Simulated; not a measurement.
# Interstitial hydrogen in acceptor-doped LiF: Fermi level, charge states and remaining carriers

## Problem

Hydrogen easily enters lithium fluoride crystals, for instance from moisture during growth. As an interstitial it can give up an electron and become positive, or take one and become negative. Anyone who hopes to make LiF conduct by doping must therefore ask whether hydrogen would undo the work of the dopant.

Consider rock-salt LiF at 400 K with a fixed concentration N of isolated hydrogen interstitials and half as many ionised shallow acceptors, N_d. The acceptors are a hypothetical test dopant. The defect levels are computed with density-functional theory and counted from the valence-band edge.

| quantity | symbol | value | unit | origin |
| --- | --- | --- | --- | --- |
| band gap | E_g | 9.696 | eV | computed [1] |
| level (+1/0) above the valence-band edge | ε(+/0) | 6.226 | eV | computed [1] |
| level (0/−1) | ε(0/-) | 5.515 | eV | computed [1] |
| spin degeneracy of charge + | g_+ | 1 | – | from the total moment |
| spin degeneracy of charge 0 | g_0 | 2 | – | from the total moment |
| spin degeneracy of charge − | g_- | 1 | – | from the total moment |
| mass of holes | m^* | 1 | m₀ | assumed: free-electron mass |
| ionised shallow acceptors | N_d | 1.00×10¹⁸ | cm⁻³ | chosen condition |
| total concentration of the defect, fixed | N | 2.00×10¹⁸ | cm⁻³ | chosen condition |
| temperature | T | 400 | K | chosen condition |

[1] Computed: unnamed code, plane-wave PAW DFT, LDA; total energies of defect supercells, corrected by the Ewald point-charge term and potential alignment at far atoms.

Constants: k_B = 8.6173×10⁻⁵ eV/K; h = 6.6261×10⁻³⁴ J s; k_B = 1.3806×10⁻²³ J/K; m_0 = 9.1094×10⁻³¹ kg.

(a) From the order of the two levels, decide which charge states compete, and find the level at which they exchange.

(b) Find how the hydrogen divides between these states, and where it holds the Fermi level.

(c) Check that the third charge state may be neglected.

(d) Find how many free holes the acceptors leave.

## Solution

### The order of the levels

The formation energy of a defect of charge q contains the term qE_F. Boltzmann weights then give the populations

N₊ : N₀ : N₋ = g₊ exp{[ε(+/0) − E_F]/k_BT} : g₀ : g₋ exp{[E_F − ε(0/−)]/k_BT}

Here the g count spin states only. Differences in vibrational entropy and in the number of equivalent hydrogen positions are neglected.

The distance between the levels is the effective interaction energy of the two electrons:

U = ε(0/−) − ε(+/0) = 5.515 − 6.226 = −0.711 eV

It is negative: two neutral interstitials lower their energy by becoming one positive and one negative. The competing states are therefore + and −, and they exchange at the mean of the two levels:

ε(+/−) = (6.226 + 5.515)/2 = 5.870 eV

The structures behind these energies show how far the atoms move in each charge state.

The charge states (cell of 65 atoms), each on the structure used for its energy: total moment, finite-size correction, largest shift of an atom from the unrelaxed defect cell, the five atoms nearest to the defect's centre, number of atoms over which the highest filled and the lowest empty level spread (computed: unnamed code, plane-wave PAW DFT, LDA; total energies of defect supercells, corrected by the Ewald point-charge term and potential alignment at far atoms):

| charge | moment (μB) | correction (eV) | largest shift (Å) | nearest atoms (Å) | highest filled (atoms) | lowest empty (atoms) |
| --- | --- | --- | --- | --- | --- | --- |
| +1 | 0 | 0.355 | 0.975 | F 0.81, H 0.98, Li 1.30, F 1.97, F 2.18 | 27.6 | 24.5 |
| 0 | 1.00 | 0 | 1.39 | Li 1.06, F 1.07, H 1.39, F 2.20, F 2.20 | 3.55 | 3.36 |
| −1 | 0 | 0.266 | 1.38 | Li 0.97, F 1.24, H 1.38, Li 2.14, Li 2.14 | 3.10 | 60.9 |

Distances are counted from the defect's centre, not from the hydrogen atom. Hydrogen was first placed beside a fluoride ion and then left free to move. The largest shift agrees with the distance of H from the centre in each state, which indicates that hydrogen itself moved most, and that it went further in the neutral and negative states than in the positive one. The highest filled state is confined to a few atoms in the neutral and negative cells, as expected for electrons held at the defect. The moments were imposed, and the spin degeneracies 1, 2, 1 follow from them.

### Charge balance and the pinned Fermi level

With E_F deep in the gap, free carriers drop out of the charge balance. Positive hydrogen must then balance negative hydrogen and the acceptors:

N₊ − N₋ = N_d

With the neutral state neglected, N₊ + N₋ = N, so

N₊ = (N + N_d)/2 = (2.00×10¹⁸ + 1.00×10¹⁸)/2 = 1.50×10¹⁸ cm⁻³

N₋ = (N − N_d)/2 = (2.00×10¹⁸ − 1.00×10¹⁸)/2 = 5.00×10¹⁷ cm⁻³

Three quarters of the hydrogen is positive and one quarter negative. This division follows from counting charges and doesn't depend on the exact levels.

Dividing the Boltzmann populations of the two states and taking the logarithm gives

E_F = ε(+/−) + (k_BT/2) ln[(g₊/g₋)(N − N_d)/(N + N_d)]

The thermal energy is

k_BT = 8.6173×10⁻⁵ eV/K × 400 K = 0.03447 eV

and therefore

E_F = 5.870 + (0.03447/2) × ln[(1/1) × 1.000×10¹⁸/3.000×10¹⁸] = 5.851 eV

The acceptors pull the Fermi level only 0.019 eV below ε(+/−). Without them the logarithm would vanish. As N_d approaches N, the negative hydrogen runs out and the logarithm diverges; once the dopant outnumbers the defect, pinning fails.

### The neutral remainder

The product N₊N₋ doesn't contain E_F, which gives

N₀² = N₊N₋ [g₀²/(g₊g₋)] exp(U/k_BT)

The two factors are

N₊N₋ g₀²/(g₊g₋) = 1.50×10¹⁸ × 5.00×10¹⁷ × 2²/(1 × 1) = 3.000×10³⁶ cm⁻⁶

exp(−0.711/0.03447) = 1.101×10⁻⁹

so that

N₀/N = √(3.000×10³⁶ × 1.101×10⁻⁹)/(2.00×10¹⁸) = 2.87×10⁻⁵

The neglect of the neutral state is justified.

### Free carriers

For a parabolic valence band with an assumed hole mass m* equal to the free-electron mass, the effective density of states is

N_b = 2(2πm*k_BT/h²)^(3/2)

N_b = 2 × [2π × 9.1094×10⁻³¹ × 1.3806×10⁻²³ × 400/(6.6261×10⁻³⁴)²]^(3/2) × 10⁻⁶ = 3.86×10¹⁹ cm⁻³

where 10⁻⁶ converts m⁻³ to cm⁻³. The hole concentration is

p = N_b exp(−E_F/k_BT) = 3.86×10¹⁹ × exp(−5.851/0.03447) = 7.39×10⁻⁵⁵ cm⁻³

This means no holes at all in any real crystal. The conduction edge is nearer to the Fermi level, at 9.696 − 5.851 = 3.845 eV above it. For a similar mass, electrons would outnumber holes by some 25 orders of magnitude and still be absent in practice. Hydrogen compensates the acceptors completely.

### Two different tests

| quantity | estimate | reference | unit | estimate less reference |
| --- | --- | --- | --- | --- |
| Fermi level | 5.851 | 5.852 (a) | eV | −0.0010 |
| negative defects | 5.00×10¹⁷ | 5.00×10¹⁷ (a) | cm⁻³ | 0 (+0.0 %) |
| neutral share | 2.87×10⁻⁵ | 2.87×10⁻⁵ (a) | – | 0 (+0.0 %) |
| level (+1/−1) against the other functional | 5.870 | 5.751 (b) | eV | +0.12 |
| U against the other functional | −0.711 | −0.421 (b) | eV | −0.290 |

(a) Root of the neutrality condition with all three charge states and the free carriers named above, by bisection.

(b) Full calculation: unnamed code, plane-wave PAW DFT, PBE; total energies of defect supercells, corrected by the Ewald point-charge term and potential alignment at far atoms.

The first three rows test the algebra. Their reference keeps all three charge states, normalised to N, and the free holes, and solves

p + N₊ − N₋ − N_d = 0

The left side falls steadily as E_F rises. It is positive at the valence edge and negative at the conduction edge, so halving this interval repeatedly finds the root. The results agree within rounding.

The last two rows test the input. PBE, applied to the structures relaxed with LDA, puts ε(+/−) 0.12 eV lower and makes U less negative by 0.290 eV. Relaxation can't cause this difference, since the structures are the same. Nearly all the change in U comes from the level ε(+/0), which PBE puts roughly 0.26 eV lower, while ε(0/−) hardly moves. The PBE cells were also sampled at fewer k-points, so the difference isn't strictly that of the functionals alone, though in an insulator with so wide a gap the sampling should matter little.

Since N₀/N varies as exp(U/2k_BT), the change in U would raise the neutral share nearly seventyfold, to about 0.2 %. It would take a rise of more than half an electronvolt from the LDA value to bring the share to a tenth.

The finite-size corrections act unequally. They enter U as their sum, about 0.62 eV, but ε(+/−) only as half their difference, about 0.04 eV. The pinned level is thus well protected against errors common to both.

### What the model leaves out

Positive hydrogen is attracted to negative acceptors and to negative hydrogen, and may form pairs or molecules. In real LiF, vacancies also compensate charged impurities, and holes trap themselves in the lattice instead of moving in a band. Moreover, with band edges several electronvolts away, heat at 400 K can't bring the charge states into equilibrium through the bands. The calculated division is the one they would tend towards if light, radiation or another route let them exchange electrons.

### The limiting input

The accuracy of E_F is limited by the position of ε(+/−) above the valence edge. E_F follows it one for one, and an error in either single level enters by half. LDA and PBE both understate the gap of LiF by several electronvolts and spread defect states too widely, so their mutual agreement doesn't bound the error, which may exceed 1 eV. The value of E_F describes this level of theory, not the crystal.

The hole concentration scales as exp(−E_F/k_BT): 0.1 eV changes it by a factor of about 18, and 1 eV by more than twelve orders of magnitude. Even so large an error would leave no measurable holes.

Wall times in the study that this comes from, which may hold more runs than are used here, on shared hosts:

| run | level | formula | atoms | charge | k-mesh | cutoff | hardware | runs | wall time |
| --- | --- | --- | --- | --- | --- | --- | --- | --- | --- |
| cell relaxation | LDA | LiF | 2 | 0 | 12×12×12 | 420 eV | 2 threads of AMD EPYC 7R43 (Zen 3) | 1 | 6.2 s |
| DFPT phonons | LDA | LiF | 2 | 0 | 10×10×10 | 420 eV | 2 threads of AMD EPYC 7R43 (Zen 3) | 1 | 6.1 s |
| relaxation of atoms | LDA | Li32HF32 | 65 | -1 to +1 | 1×1×1 | 420 eV | 2 threads of AMD EPYC 7R43 (Zen 3) | 3 | 2 to 2.6 min each |
| relaxation of atoms | LDA, spin-polarised | Li32HF32 | 65 | 0 | 1×1×1 | 420 eV | 2 threads of AMD EPYC 7R43 (Zen 3) | 2 | 3.8 to 4.1 min each |
| SCF and bands | LDA | LiF | 8 | 0 | 2×2×2 to 4×4×4 | 420 eV | 2 threads of AMD EPYC 7R43 (Zen 3) | 2 | 4.1 to 6 s each |
| SCF | LDA | Li32HF32 | 65 | -1 to +1 | 2×2×2 | 420 eV | 2 threads of AMD EPYC 7R43 (Zen 3) | 2 | 84 to 92 s each |
| SCF and fields at the nuclei | LDA, spin-polarised | Li32HF32 | 65 | 0 | 2×2×2 | 420 eV | 2 threads of AMD EPYC 7R43 (Zen 3) | 1 | 3.1 min |
| place-levels (post-processing) | LDA | Li32HF32 | 65 | 0 | – | – | 2 threads of AMD EPYC 7R43 (Zen 3) | 1 | 0.4 s |
| SCF, from a saved state | PBE | Li32HF32 | 65 | -1 to +1 | 1×1×1 | 420 eV | 2 threads of AMD EPYC 7R43 (Zen 3) | 2 | 25 to 29 s each |
| SCF and fields at the nuclei, from a saved state | PBE, spin-polarised | Li32HF32 | 65 | 0 | 1×1×1 | 420 eV | 2 threads of AMD EPYC 7R43 (Zen 3) | 1 | 62 s |
| SCF and bands | PBE | LiF | 8 | 0 | 2×2×2 | 420 eV | 2 threads of AMD EPYC 7R43 (Zen 3) | 1 | 5.7 s |
| place-levels (post-processing) | PBE | Li32HF32 | 65 | 0 | – | – | 2 threads of AMD EPYC 7R43 (Zen 3) | 1 | 0.44 s |
| relaxation of atoms | LDA | H | 2 | 0 | 1×1×1 | 420 eV | 1 thread of Arm Neoverse V2 | 1 | 8.3 s |
| relaxation of atoms | PBE | H | 2 | 0 | 1×1×1 | 420 eV | 1 thread of Intel Xeon at 2.80GHz (Skylake/Cascade Lake) | 1 | 8.5 s |

Each time is that of one step. Some steps read the files of earlier runs, which need not all be listed here.

[Starting structures of one or more of these runs were taken from the Materials Project.]
